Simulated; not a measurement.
## Bands by layer and vacuum level of the (100) face of fcc Au (6-atom slab)

How far below the vacuum do the levels of the (100) face of fcc Au (6-atom slab) lie, and where along the normal do they sit? Spin–orbit coupling is left out of the bands unless a step names it.

Main program and level: unnamed code; DFT, PBEsol, plane-wave PAW, scalar-relativistic; PAW set soft_1.

The database entry behind the starting cell differs from later determinations by our own check (0.1 to 0.3 % short, probably kX units), so it need not match the best structure at ambient conditions.

## 1. Starting point

Symmetry: Fm-3m, No. 225, cubic system. The conventional cell has a = 4.070 Å, b = 4.070 Å, c = 4.070 Å, α = 90.00°, β = 90.00°, γ = 90.00°. Nearest to Au lie 12 Au at 2.88 Å.

As a file:

```cif
data_structure
_symmetry_space_group_name_H-M 'Fm-3m'
_symmetry_Int_Tables_number 225
_cell_length_a 4.0700
_cell_length_b 4.0700
_cell_length_c 4.0700
_cell_angle_alpha 90.000
_cell_angle_beta 90.000
_cell_angle_gamma 90.000
_cell_volume 67.42
loop_
_atom_site_label
_atom_site_type_symbol
_atom_site_symmetry_multiplicity
_atom_site_Wyckoff_symbol
_atom_site_fract_x
_atom_site_fract_y
_atom_site_fract_z
_atom_site_occupancy
Au1 Au 4 a 0.00000 0.00000 0.00000 1
```

## 2. The crystal that the slab is cut from

The crystal itself, as given and without relaxation, is the reference for what the surface changes.

input.yaml reads:

```yaml
crystal:
  lattice:
    - [0.0, 2.035, 2.035]
    - [2.035, 0.0, 2.035]
    - [2.035, 2.035, 0.0]
  atoms:
    - { symbol: Au, position: [0.0, 0.0, 0.0] }
kpoints:
  mp_grid: { grid: [10, 10, 10] }
scf:
  occupations: { method: fermi_dirac, width: 0.05 }
  n_extra_bands: 4
hamiltonian:
  xc: pbesol
  pseudopotentials: { kind: paw, paw: { folder: soft_1 }, xc_functional: pbe }
output:
  forces: true
  stress: true
```

Command:

```
$ dft run input.yaml --threads 8 --pin off --max-ram 22528MiB --backend cpu --events-out ev --progress --plain --runs-dir out
```

Numbers of over 12 decimals in the logs are rounded to 6 here.

The log of the run:

```text
scf.n_extra_bands = 4 over 10 filled bands (N_el = 19.0): the run solves 14 bands
Engine: dft, x86_64-unknown-linux-gnu
Pseudopotentials: kind: paw
Pseudopotential: Au, paw, valence charge 19, recommended cutoff 420 eV (normal), soft_1/Au.paw
Functional definition: PBEsol
  exchange = pbesol_x
  correlation = pbesol_c
Crystal: 1 atoms, lattice volume = 16.855 Å³
Basis set: ecut = 420 eV, 331 PW (Γ), exchange–correlation on 40×40×40 points (8 copies of the dense FFT grid, shifted against one another)
Bands: 14, of which v1, the nominal top of the filled ones, is band 10 counted from 1 (9 counted from 0)
Symmetry: 48 space group operations
Space group: Fm-3m (ITA 225), of the structure as read, at distance tolerance 2.6e-5 Å
k-points: 47 of 1000
Non-local potential: Au, projectors of the file, l = 0: 3, l = 1: 2, l = 2: 2, l = 3: 1
PAW form: soft (Blöchl's): semilocal exchange-correlation on the pseudo side does not see the compensation charge
PAW frozen core: Au, regenerated for the run's functional, and the local potential with it (the file was generated under x = pbe(κ = 0.804, μ = 0.219515), c = pbe(β = 0.066725))
PAW one-centre angular grid: Au, 590 points (default); XC on 64 Gauss nodes
Initial density: superposition of atomic densities (chi_scale 0.1, normalization cell)
Initial wavefunctions: pseudopotential atomic-orbital guess
Functional: x = pbesol(κ = 0.804, μ = 0.123457), c = pbesol(β = 0.046)
SCF iter   1: F=—  HF=-13009.142978 eV  |F-HF|=—  |Δ(HF+E_count)|=         —  Δρ=7.55e-2  dr2=1.05e0  ethr=3.10e-3  ⟨swp⟩=4.1  Hψ=3244  notcnv=0
preconditioner: auto → none  [insulator: Δε(μ)=0.201 eV  Ē_g=15.660 eV  σ=0.050 eV  W_gap=0.68  n_scr=8 (ndim 8)  ℏωp=30.0 eV  f_vac=0.000  D(μ)=0.70/eV (n_scr^D=8)  ε∞_Penn≈4.7]
SCF iter   2: F=—  HF=-13008.847267 eV  |F-HF|=—  |Δ(HF+E_count)|=   2.96e-1  Δρ=2.56e-2  dr2=6.04e-2  ethr=3.10e-3  ⟨swp⟩=2.5  Hψ=1524  notcnv=0  defer=12
SCF iter   3: F=—  HF=-13008.822065 eV  |F-HF|=—  |Δ(HF+E_count)|=   2.52e-2  Δρ=8.37e-3  dr2=5.37e-3  ethr=3.18e-4  ⟨swp⟩=2.6  Hψ=1368  notcnv=0  defer=12
SCF iter   4: F=—  HF=-13008.819806 eV  |F-HF|=—  |Δ(HF+E_count)|=   2.26e-3  Δρ=7.75e-4  dr2=4.36e-5  ethr=2.83e-5  ⟨swp⟩=2.0  Hψ=885  notcnv=0  defer=12
SCF iter   5: F=—  HF=-13008.819798 eV  |F-HF|=—  |Δ(HF+E_count)|=   8.15e-6  Δρ=4.61e-5  dr2=1.35e-7  ethr=2.30e-7  ⟨swp⟩=2.0  Hψ=1041  notcnv=0  defer=12
SCF iter   6: F=-13008.819798 eV  HF=-13008.819798 eV  |F-HF|=8.04e-10  |Δ(HF+E_count)|=   4.08e-8  Δρ=6.89e-6  dr2=2.03e-9  ethr=5.26e-10  ⟨swp⟩=3.9  Hψ=1897  notcnv=0
SCF 1 converged in 6 iterations: F = -13008.819798 eV  dr2 = 2.03e-9
  greatest PAW one-centre occupation: 1.000 electrons in one spin orbital (limit 2), on the Au atom at site 0 (counted from 0), in its partial waves of l = 0
SCF converged after 6 iterations
Free energy (F): -13008.819798 eV
Harris-Foulkes:  -13008.819798 eV  (|F-HF|=8.04e-10)
Internal energy: -13008.815141 eV  (E = F + TS)
E sigma→0 (E₀):  -13008.817470 eV
Entropy (-TS):   -0.004657 eV (-4.657 meV/atom)
Fermi energy:    20.656174 eV
--- Per-component energies (eV) ---
  E_band       = -206.843422
  E_kinetic    = 578.062390
  E_local      = -1685.372173  (includes V_loc(G=0)·N_el)
  E_nonlocal   = 101.542521
  E_hartree    = 729.125519
  E_xc         = -214.155070
  E_vxc        = -261.122171  (∫ρ·V_xc dr)
  E_paw        = -9590.398291  (= ΣΔE_a)
  E_vpaw       = -398.205041  (= ΣTr[D̂ρ^β])
  E_aug_tail   = 0.001667  (compensation charges beyond the density's cutoff)
  E_ewald      = -2927.931232
  E_core_change = 0.309527  (= ΣΔE_core)
  E_smearing   = -0.004657  (= −TS)
  E_closure    = 0.000000  (closes the sum)
  Σ components = -13008.819798   (vs F -13008.819798, Δ=0.00e0)
--- Forces (eV/Å), atoms counted from 1 ---
  atom   1  Au     0.00000000    -0.00000000     0.00000000
  max |Σ_I F_I| component: 5.34e-32 eV/Å
--- Stress (GPa, compression-positive) ---
        2.156660      -0.000000       0.000000
        0.000000       2.156660      -0.000000
        0.000000       0.000000       2.156660
  P = ⅓ Tr σ = 2.1567 GPa (21.567 kbar)
```

It took 1.5 s on 8 threads of AMD EPYC 7B13 (Zen 3), shared host; peak memory 0.33 GiB; 2.2 s of CPU time.

The column dr2 measures how far the density is from self-consistency, as an energy; F and HF (Harris–Foulkes) agree once it is small.

This step gave:

| Property | Result |
| --- | --- |
| free energy | -13008.8198 eV |
| energy at zero smearing | -13008.8175 eV |
| smearing term TS | 0.004657 eV |
| Fermi energy | 20.66 eV |
| symmetry operations | 48 |
| pressure | 2.157 GPa |

At 2.2 GPa the cell is away from the equilibrium volume of this level: left free, it would expand.

## 3. Relaxation

System of this step: Au. The cell holds 6 atoms: 6 Au. Cell: a = 2.878 Å, b = 4.070 Å, c = 26.175 Å, α = 90.0°, β = 90.0°, γ = 135.0°. It derives from Au. How the cell was made: stoichiometric; both faces alike. Regions: L1, 1 atom (1 Au); L2, 1 atom (1 Au); L3, 1 atom (1 Au); mid, 1 atom (1 Au); rest, 2 atoms (2 Au). Vacuum lies along c.

Levels and vacuum steps follow bond lengths, so the atoms are relaxed first. 2 atoms are held to stand for the bulk.

input.yaml reads:

```yaml
crystal:
  lattice:
    - [2.8779245994, 0.0, 0.0]
    - [-2.8779245994, 2.8779245994, 0.0]
    - [0.0, 0.0, 26.175]
  atoms:
    - { symbol: Au, position: [1.0, 1.0, 0.694364852] }
    - { symbol: Au, position: [1.0, 0.5, 0.616618911] }
    - { symbol: Au, position: [1.0, 1.0, 0.53887297] }
    - { symbol: Au, position: [1.0, 0.5, 0.46112703] }
    - { symbol: Au, position: [1.0, 1.0, 0.383381089] }
    - { symbol: Au, position: [1.0, 0.5, 0.305635148] }
kpoints:
  mp_grid: { grid: [14, 14, 1] }
scf:
  occupations: { method: fermi_dirac, width: 0.05 }
  n_extra_bands: 8
hamiltonian:
  xc: pbesol
  pseudopotentials: { kind: paw, paw: { folder: soft_1 }, xc_functional: pbe }
output:
  forces: true
  write_potential: true
  volumetric_format: []
relax:
  f_tol: 0.03
  max_steps: 45
  constraints: [{ sites: [2, 3] }]
```

The log of the run:

```text
[...]
Crystal: 6 atoms, lattice volume = 216.793 Å³
Basis set: ecut = 420 eV, 4211 PW (Γ), exchange–correlation on 40×60×360 points (8 copies of the dense FFT grid, shifted against one another)
Bands: 65, of which v1, the nominal top of the filled ones, is band 57 counted from 1 (56 counted from 0)
Symmetry: 16 space group operations
[...]
k-points: 36 of 196
[...]
SCF iter   1: F=—  HF=-78053.682064 eV  |F-HF|=—  |Δ(HF+E_count)|=         —  Δρ=5.06e-2  dr2=7.16e0  ethr=3.10e-3  ⟨swp⟩=7.1  Hψ=9199  notcnv=0  defer=6
[...]
SCF iter   7: F=-78051.816294 eV  HF=-78051.816294 eV  |F-HF|=1.65e-7  |Δ(HF+E_count)|=   3.77e-6  Δρ=3.71e-5  dr2=2.11e-6  ethr=1.97e-8  ⟨swp⟩=12.9  Hψ=23273  notcnv=0
SCF 1 converged in 7 iterations: F = -78051.816294 eV  dr2 = 2.11e-6
[...]
relax step   1: F+E_penalty+E_count = -78051.81629443 eV  Δ(F+E_penalty+E_count) = +0.000e0 eV  max|allowed force component| = 1.305e-1 eV/Å  Δτ_max = 0.0000 Å  (7 SCF iters, dr2 threshold 2.25e-5 eV, accepted)
[...]
iter 1 solved again at ethr=6.21e-6 eV; its pass at ethr=3.10e-3 eV (dr2=7.08e-3 eV) is discarded
[...]
SCF iter   5: F=-78051.815537 eV  HF=-78051.815538 eV  |F-HF|=4.92e-7  |Δ(HF+E_count)|=   2.33e-7  Δρ=1.18e-5  dr2=8.75e-7  ethr=9.34e-10  ⟨swp⟩=10.4  Hψ=20592  notcnv=0
SCF 2 converged in 5 iterations: F = -78051.815537 eV  dr2 = 8.75e-7
relax step   2: F+E_penalty+E_count = -78051.81553703 eV  Δ(F+E_penalty+E_count) = +7.574e-4 eV  max|allowed force component| = 1.530e-1 eV/Å  Δτ_max = 0.0338 Å  (5 SCF iters, dr2 threshold 1.07e-6 eV, rejected (line search))
SCF iter   1: F=—  HF=-78051.818886 eV  |F-HF|=—  |Δ(HF+E_count)|=         —  Δρ=7.19e-4  dr2=2.56e-3  ethr=2.31e-5  ⟨swp⟩=3.2  Hψ=5066  notcnv=0  defer=72
[...]
SCF iter   6: F=-78051.818304 eV  HF=-78051.818304 eV  |F-HF|=1.32e-8  |Δ(HF+E_count)|=   6.10e-8  Δρ=2.21e-6  dr2=2.62e-8  ethr=8.77e-11  ⟨swp⟩=10.4  Hψ=17297  notcnv=0
SCF 3 converged in 6 iterations: F = -78051.818304 eV  dr2 = 2.62e-8
relax step   3: F+E_penalty+E_count = -78051.81830357 eV  Δ(F+E_penalty+E_count) = -2.009e-3 eV  max|allowed force component| = 1.586e-3 eV/Å  Δτ_max = 0.0143 Å  (6 SCF iters, accepted)
NSCF: frozen V_eff on 36 k-points
the band table was solved once a step of the walk had ended and its energy, with any forces and stress, was formed, with the checks that follow a solve (11845 applications of the Hamiltonian). They found nothing against the state; the energy, forces and stress were not computed again (output.eigenvalues in the input reference)
WARN: The input density's exchange-correlation potential varies sharply where the density is thin. Do not read a vacuum level from v_tot or v_xc, or from such a field of the output density. On a cell that repeats whose density bears no net charge and no dipole along the vacuum's axis use v_es (v_loc + v_h of the components); under efield.dipole_correction with no amplitude use v_es + v_field, which holds any external [...]
SCF converged after 6 iterations
Free energy (F): -78051.818304 eV
[...]
Internal energy: -78051.799349 eV  (E = F + TS)
E sigma→0 (E₀):  -78051.808826 eV
Entropy (-TS):   -0.018955 eV (-3.159 meV/atom)
Fermi energy:    6.852806 eV
[...]
--- Forces (eV/Å), atoms counted from 1 ---
  atom   1  Au     0.00000000     0.00000000    -0.00012999
  atom   2  Au     0.00000000     0.00000000     0.00158598
  atom   3  Au     0.00000000     0.00000000     0.06471408
  atom   4  Au     0.00000000     0.00000000    -0.06471408
  atom   5  Au     0.00000000    -0.00000000    -0.00158598
  atom   6  Au     0.00000000     0.00000000     0.00012999
  max |Σ_I F_I| component: 5.20e-18 eV/Å
--- Band table (eV; the first three rows and the last of 36) ---
  k-point 0: bands = [... 53 lower, 4.8334, 4.8634, 4.9855, 5.0140, 5.1761, 5.1761, 7.0337, 8.0807, ... 4 higher]
  k-point 1: bands = [... 53 lower, 4.7256, 4.9025, 4.9431, 4.9558, 5.1915, 5.4454, 7.3131, 8.4475, ... 4 higher]
  k-point 2: bands = [... 53 lower, 4.7577, 4.7846, 4.8193, 5.0584, 5.1649, 6.0619, 7.9527, 9.3108, ... 4 higher]
  k-point 35: bands = [... 53 lower, 5.7606, 8.5272, 8.5272, 10.1066, 10.1066, 11.8184, 11.8184, 11.9439, ... 4 higher]
--- Relaxed structure (3 steps of the walk, 2 accepted, 0 SCFs on fresh bases) ---
  F+E_penalty+E_count = -78051.81830357 eV   max|allowed force component| = 1.586e-3 eV/Å
  atoms:
    - { symbol: Au, position: [1.0, 1.0, 0.694300] }
    - { symbol: Au, position: [1.0, 0.5, 0.617166] }
    - { symbol: Au, position: [1.0, 1.0, 0.53887297] }
    - { symbol: Au, position: [1.0, 0.5, 0.461127] }
    - { symbol: Au, position: [1.0, 1.0, 0.382834] }
    - { symbol: Au, position: [1.0, 0.5, 0.305700] }
```

Wall time 7.7 s (8 threads); peak memory 1.1 GiB; 56 s of CPU time.

The steps of the relaxation:

```tsv
step	energy less that of the first step (eV)	largest force component (eV/Å)
1	0.0000	0.1305
2	0.0008	0.1530
3	-0.0020	0.0016
```

Relaxation step 2 was tried and not accepted.

Forces are held to the 16 operations that the run works with; a distortion that breaks them can't arise in this run.

The atoms that moved most (Å):

```tsv
atom	dx	dy	dz	length
Au5	0.000	0.000	-0.014	0.014
Au2	0.000	0.000	0.014	0.014
```

The relaxed structure:

```xyz
6
Lattice="2.8779 0.0000 0.0000 -2.8779 2.8779 0.0000 0.0000 0.0000 26.1750" Properties=species:S:1:pos:R:3
Au    0.0000    2.8779   18.1733
Au    1.4390    1.4390   16.1543
Au    0.0000    2.8779   14.1050
Au    1.4390    1.4390   12.0700
Au    0.0000    2.8779   10.0207
Au    1.4390    1.4390    8.0017
```

Numbers from this step:

- free energy: -78051.8183 eV
- energy at zero smearing: -78051.8088 eV
- smearing term TS: 0.01895 eV
- Fermi energy: 6.853 eV
- symmetry operations: 16
- work function, upper face: 5.166 eV
- work function, lower face: 5.166 eV

The relaxation ends 0.3 meV an atom lower, with a largest force component of 0.0016 eV/Å on the free atoms.

(Continued in part 2 of 2.)

[Logs are printed without paths, hosts, clocks, repeated set-up lines and the standing remarks that a program may print on its own settings, such as how far it seeks lower states.]

[Hosts, paths, dates, database ids (printed as entryN), source tags and the programs' standing remarks are cut or masked in the printed files.]

[Maps of the electrostatic potential energy from the program leave out the sawtooth potential of an applied field or a dipole correction, so their vacuum need not be flat; work functions include it.]
